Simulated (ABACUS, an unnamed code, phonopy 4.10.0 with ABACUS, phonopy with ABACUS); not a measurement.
# SnS (F-43m): what a setting does to phonons from forces, part 2 of 2

Which setting is enough for the force constants of SnS (F-43m)?

ABACUS 3.10.1; DFT LDA, scalar-relativistic, plane waves, PseudoDojo norm-conserving pseudopotentials (first level; the others are named where they enter).

So far, highest optical zone-centre mode (no LO-TO term) (cm⁻¹): step 5 (from forces to phonons, k mesh 3×3×3) 128; step 7 (k-mesh 4×4×4) 150.

**10. Force constants by phonopy, k mesh 6×6×6**

File phonons.py:

```python
import numpy as np
import phonopy

ph = phonopy.load('phonopy_disp.yaml', produce_fc=False, is_nac=False)
f = np.load('forces.npy')
ph.forces = f - f.mean(axis=1, keepdims=True)
ph.produce_force_constants()
ph.symmetrize_force_constants()
ph.run_qpoints([[0, 0, 0]])
print('THz', np.round(ph.qpoints.frequencies[0], 3))
ph.set_irreps([0, 0, 0], degeneracy_tolerance=0.05)
ph.show_irreps()
```

Command:

```sh
python phonons.py
```

Log:

```text
THz [-0.     0.     0.     4.291  4.291  4.291]

-------------------------------
  Irreducible representations
-------------------------------
q-point: [0. 0. 0.]
Point group: -43m
Point group at q-point: -43m

Original rotation matrices:

     1         2         3         4         5         6
 --------  --------  --------  --------  --------  --------
  1  0  0  -1 -1 -1   0  1  0   0  0  1   0  0  1   1  0  0
  0  1  0   0  0  1   1  0  0  -1 -1 -1  -1 -1 -1   0  1  0
  0  0  1   1  0  0  -1 -1 -1   0  1  0   1  0  0  -1 -1 -1

     7         8         9        10        11        12
 --------  --------  --------  --------  --------  --------
[...]
13        14        15        16        17        18
 --------  --------  --------  --------  --------  --------
[...]
19        20        21        22        23        24
[...]
Transformation matrix:

-0.500  0.000 -0.500
 0.000  0.500  0.500
 0.500  0.500  0.000

Rotation matrices after transformation matrix:

     E        S4        C2        S4        C2        sgd
[...]
C2        sgd       C3        sgd       C3        S4
[...]
C3        sgd       C3        S4        C3        S4
 --------  --------  --------  --------  --------  --------
[...]
C3        sgd       C3        sgd       C3        S4
 --------  --------  --------  --------  --------  --------
[...]
0  0  1   0  0 -1   0  0 -1   0  0  1   0  0 -1   0  0  1
 -1  0  0   0 -1  0   1  0  0   0  1  0  -1  0  0   0 -1  0

Character table:

  1 (  -0.000): T2
    ( 3,   0.0) ( 1, 180.0) ( 1, 180.0) ( 1, 180.0) ( 1, 180.0) ( 1,   0.0)
    ( 1, 180.0) ( 1,   0.0) ( 0,   0.0) ( 1,   0.0) ( 0,   0.0) ( 1, 180.0)
    ( 0,   0.0) ( 1,   0.0) ( 0,   0.0) ( 1, 180.0) ( 0,   0.0) ( 1, 180.0)
[...]
4 (   4.291): T2
[...]
( 0,   0.0) ( 1,   0.0) ( 0,   0.0) ( 1, 180.0) ( 0,   0.0) ( 1, 180.0)
    ( 0,   0.0) ( 1,   0.0) ( 0,   0.0) ( 1,   0.0) ( 0,   0.0) ( 1, 180.0)
```

The highest optical mode goes from 128 cm⁻¹ in the first run to 143 cm⁻¹ in the same cell.

**11. Side by side: ABACUS LDA PseudoDojo 64, k 3x3x3 and ABACUS LDA PseudoDojo 64, k 6x6x6**

Numbers from this step:

| Property | Result |
| --- | --- |
| root-mean-square difference | 15.47 cm⁻¹ |
| largest difference | 15.47 cm⁻¹ |

Optical modes, paired by symmetry label. Frequencies side by side, by row:

| q (reciprocal lattice) | mode | ABACUS LDA PseudoDojo 64, k 3x3x3 (cm⁻¹) | ABACUS LDA PseudoDojo 64, k 6x6x6 (cm⁻¹) |
| --- | --- | --- | --- |
| 0 0 0 | 4 | 127.7 | 143.1 |
| 0 0 0 | 5 | 127.7 | 143.1 |
| 0 0 0 | 6 | 127.7 | 143.1 |

The largest difference on the solved modes is 15.5 cm⁻¹, 12 % of the first level's highest frequency, on a mode that goes from 128 to 143 cm⁻¹.

**12. Forces on displaced atoms, k mesh 8×8×8**

No relaxation ended before, so this is the starting cell.

File forces.py:

```python
import os
import numpy as np
from ase.io import read, write
import re
import subprocess
from ase.calculators.calculator import Calculator, all_changes
from ase.data import atomic_masses, atomic_numbers
from ase.units import Bohr, GPa
from glob import glob

INPUT = """INPUT_PARAMETERS
calculation scf
basis_type pw
dft_functional lda
ecutwfc 64.0
pseudo_dir ../pseudo
smearing_method fd
smearing_sigma 0.00735
scf_thr 1e-10
scf_nmax 200
mixing_type broyden
mixing_beta 0.5
symmetry 1
cal_force 1
cal_stress 0
"""
KPT = "K_POINTS\n0\nGamma\n8 8 8 0 0 0\n"


class Abacus(Calculator):
    implemented_properties = ['energy', 'free_energy', 'forces', 'stress']

    def calculate(self, atoms=None, properties=None, system_changes=all_changes):
        super().calculate(atoms, properties, system_changes)
        a, d = self.atoms, self.directory
        elements = list(dict.fromkeys(a.symbols))
        stru = 'ATOMIC_SPECIES\n' + ''.join(f'{e} {atomic_masses[atomic_numbers[e]]:.4f} {e}.upf\n' for e in elements)
        stru += f'\nLATTICE_CONSTANT\n{1 / Bohr:.10f}\n\nLATTICE_VECTORS\n' + ''.join('%.10f %.10f %.10f\n' % tuple(v) for v in a.cell)
        stru += '\nATOMIC_POSITIONS\nDirect\n'
        for e in elements:
            x = a.get_scaled_positions(wrap=False)[a.symbols == e]
            stru += f'\n{e}\n0.0\n{len(x)}\n' + ''.join('%.10f %.10f %.10f 1 1 1\n' % tuple(v) for v in x)
        os.makedirs(d, exist_ok=True)
        for name, text in (('INPUT', INPUT), ('KPT', KPT), ('STRU', stru)):
            open(f'{d}/{name}', 'w').write(text)
        subprocess.run('abacus > abacus.out', shell=True, cwd=d, check=True)
        log = open(f'{d}/OUT.ABACUS/running_scf.log').read()
        if 'convergence has not been achieved' in log:
            raise RuntimeError('SCF not converged')
        rows = lambda head, n, k: np.array([l.split()[-3:] for l in log.split(head)[-1].split('\n') if len(l.split()) == k and re.search(r'\d\.\d', l)][:n], float)
        self.results['energy'] = self.results['free_energy'] = float(re.findall(r'!FINAL_ETOT_IS\s+(\S+)', log)[-1])
        self.results['forces'] = rows('TOTAL-FORCE (eV/Angstrom)', len(a), 4)
        if 'TOTAL-STRESS' in log:
            self.results['stress'] = -rows('TOTAL-STRESS (KBAR)', 3, 3).flat[[0, 4, 8, 5, 2, 1]] * 0.1 * GPa


def calculator(label):
    return Abacus(directory=label)

forces = []
for name in sorted(glob('POSCAR-*')):
    atoms = read(name, format='vasp')
    atoms.calc = calculator(name.replace('POSCAR', 'disp'))
    forces.append(atoms.get_forces())
    print(name, 'energy', round(atoms.get_potential_energy(), 6), 'eV  largest force', round(float(abs(forces[-1]).max()), 5), 'eV/A', flush=True)
np.save('forces.npy', np.array(forces))
```

File POSCAR:

```
Sn S 
 1.0000000000000000
    -3.2651420000000000    0.0000000000000000    3.2651420000000000
     0.0000000000000000    3.2651420000000000    3.2651420000000000
    -3.2651420000000000    3.2651420000000000    0.0000000000000000
 Sn  S  
   1   1
Direct
 -0.0000000000000000  0.0000000000000000 -0.0000000000000000
  0.7500000000000000  0.7500000000000000  0.7500000000000000
```

File displace.py:

```python
import phonopy
from phonopy.interface.calculator import read_crystal_structure, write_supercells_with_displacements

cell, info = read_crystal_structure('POSCAR', interface_mode='vasp')
ph = phonopy.Phonopy(cell, supercell_matrix=[1, 1, 1], primitive_matrix='P')
ph.generate_displacements(distance=0.02)
write_supercells_with_displacements('vasp', ph.supercell, ph.supercells_with_displacements)
ph.save('phonopy_disp.yaml')
print(len(ph.supercells_with_displacements), 'displaced supercells of', len(ph.supercell), 'atoms')
```

Command:

```sh
python displace.py
OMP_NUM_THREADS=2 python forces.py
```

Log:

```text
Info: Local MPI proc number: 1,OpenMP thread number: 2,Total thread number: 2,Local thread limit: 80
POSCAR-001 energy -2439.031601 eV  largest force 0.02572 eV/A
Info: Local MPI proc number: 1,OpenMP thread number: 2,Total thread number: 2,Local thread limit: 80
POSCAR-002 energy -2439.031565 eV  largest force 0.0257 eV/A
```

The largest force component is 0.026 eV/Å.

**13. From forces to phonons, k mesh 8×8×8**

phonons.py is that of step 10.

Command:

```sh
python phonons.py
```

Log:

```text
THz [-0.    -0.     0.     4.195  4.195  4.195]

-------------------------------
  Irreducible representations
-------------------------------
q-point: [0. 0. 0.]
Point group: -43m
Point group at q-point: -43m

Original rotation matrices:

     1         2         3         4         5         6
 --------  --------  --------  --------  --------  --------
  1  0  0  -1 -1 -1   0  1  0   0  0  1   0  0  1   1  0  0
  0  1  0   0  0  1   1  0  0  -1 -1 -1  -1 -1 -1   0  1  0
  0  0  1   1  0  0  -1 -1 -1   0  1  0   1  0  0  -1 -1 -1

     7         8         9        10        11        12
 --------  --------  --------  --------  --------  --------
[...]
13        14        15        16        17        18
 --------  --------  --------  --------  --------  --------
[...]
19        20        21        22        23        24
[...]
Transformation matrix:

-0.500  0.000 -0.500
 0.000  0.500  0.500
 0.500  0.500  0.000

Rotation matrices after transformation matrix:

     E        S4        C2        S4        C2        sgd
[...]
C2        sgd       C3        sgd       C3        S4
[...]
C3        sgd       C3        S4        C3        S4
 --------  --------  --------  --------  --------  --------
[...]
C3        sgd       C3        sgd       C3        S4
 --------  --------  --------  --------  --------  --------
[...]
0  0  1   0  0 -1   0  0 -1   0  0  1   0  0 -1   0  0  1
 -1  0  0   0 -1  0   1  0  0   0  1  0  -1  0  0   0 -1  0

Character table:

  1 (  -0.000): T2
    ( 3,   0.0) ( 1, 180.0) ( 1, 180.0) ( 1, 180.0) ( 1, 180.0) ( 1,   0.0)
    ( 1, 180.0) ( 1,   0.0) ( 0,   0.0) ( 1,   0.0) ( 0,   0.0) ( 1, 180.0)
    ( 0,   0.0) ( 1,   0.0) ( 0,   0.0) ( 1, 180.0) ( 0,   0.0) ( 1, 180.0)
[...]
4 (   4.195): T2
[...]
( 0,   0.0) ( 1,   0.0) ( 0,   0.0) ( 1, 180.0) ( 0,   0.0) ( 1, 180.0)
    ( 0,   0.0) ( 1,   0.0) ( 0,   0.0) ( 1,   0.0) ( 0,   0.0) ( 1, 180.0)
```

The highest optical mode goes from 128 cm⁻¹ in the first run to 140 cm⁻¹ in the same cell.

**14. Side by side: ABACUS LDA PseudoDojo 64, k 3x3x3 and ABACUS LDA PseudoDojo 64, k 8x8x8**

Numbers from this step:

```
root-mean-square difference : 12.27 cm⁻¹
largest difference          : 12.27 cm⁻¹
```

Optical modes, paired by symmetry label. Frequencies side by side, by row:

| q (reciprocal lattice) | mode | ABACUS LDA PseudoDojo 64, k 3x3x3 (cm⁻¹) | ABACUS LDA PseudoDojo 64, k 8x8x8 (cm⁻¹) |
| --- | --- | --- | --- |
| 0 0 0 | 4 | 127.7 | 139.9 |
| 0 0 0 | 5 | 127.7 | 139.9 |
| 0 0 0 | 6 | 127.7 | 139.9 |

The largest difference on the solved modes is 12.3 cm⁻¹, 9.6 % of the first level's highest frequency, on a mode that goes from 128 to 140 cm⁻¹.

**15. All levels side by side**

Results are set side by side.

Optical modes at the zone centre, no LO-TO term. Levels:

| level | volume (Å³/atom) | highest (cm⁻¹) | median (cm⁻¹) | lowest optical (cm⁻¹) | imaginary modes |
| --- | --- | --- | --- | --- | --- |
| ABACUS LDA PseudoDojo 64, k 3x3x3 | 34.81 | 127.7 | 127.7 | 127.7 | 0 |
| ABACUS LDA PseudoDojo 64, k 4x4x4 | 34.81 | 150.3 | 150.3 | 150.3 | 0 |
| ABACUS LDA PseudoDojo 64, k 6x6x6 | 34.81 | 143.1 | 143.1 | 143.1 | 0 |
| ABACUS LDA PseudoDojo 64, k 8x8x8 | 34.81 | 139.9 | 139.9 | 139.9 | 0 |

The highest mode spans 127.7 to 150.3 cm⁻¹ over the rows.

**16. Outcome**

```json
{
  "highest and lowest optical mode, ABACUS LDA PseudoDojo 64, k 3x3x3": "128 and 128 cm⁻¹",
  "highest and lowest optical mode, ABACUS LDA PseudoDojo 64, k 4x4x4": "150 and 150 cm⁻¹",
  "highest and lowest optical mode, ABACUS LDA PseudoDojo 64, k 6x6x6": "143 and 143 cm⁻¹",
  "highest and lowest optical mode, ABACUS LDA PseudoDojo 64, k 8x8x8": "140 and 140 cm⁻¹",
  "highest optical zone-centre mode (no LO-TO term) (first level)": "127.7 cm⁻¹"
}
```

In words: No other member stays within 1 cm⁻¹ of the first run. With ABACUS LDA the optical modes of SnS at the zone centre lie at 128 cm⁻¹, so it is stable at Γ. Without the LO-TO term the highest polar mode is the transverse one. No row of the table has an imaginary mode at the zone centre; other wavevectors were not solved. Against the first run, k 8x8x8 comes nearest (12.3 cm⁻¹ at most) and k 4x4x4 is farthest (22.7 cm⁻¹). The first run is the reference of this series, not a converged limit; all members share the starting cell, since no relaxation ended. These are harmonic frequencies in the cell as listed, which was not relaxed: anharmonic shifts and linewidths are left out, and soft modes can hang on that cell. The unnamed code's run uses PAW files made for PBE under another functional. The structure comes from a database and need not be the phase that is stable at ambient conditions.

[Host names and launcher messages were left out of these logs when they were recorded.]

[Logs are printed without paths, hosts, clocks, repeated set-up lines and the standing remarks that a program may print on its own settings, such as how far it seeks lower states.]

[Hosts, paths, dates, database ids (printed as entryN), source tags and the programs' standing remarks are cut or masked in the printed files.]
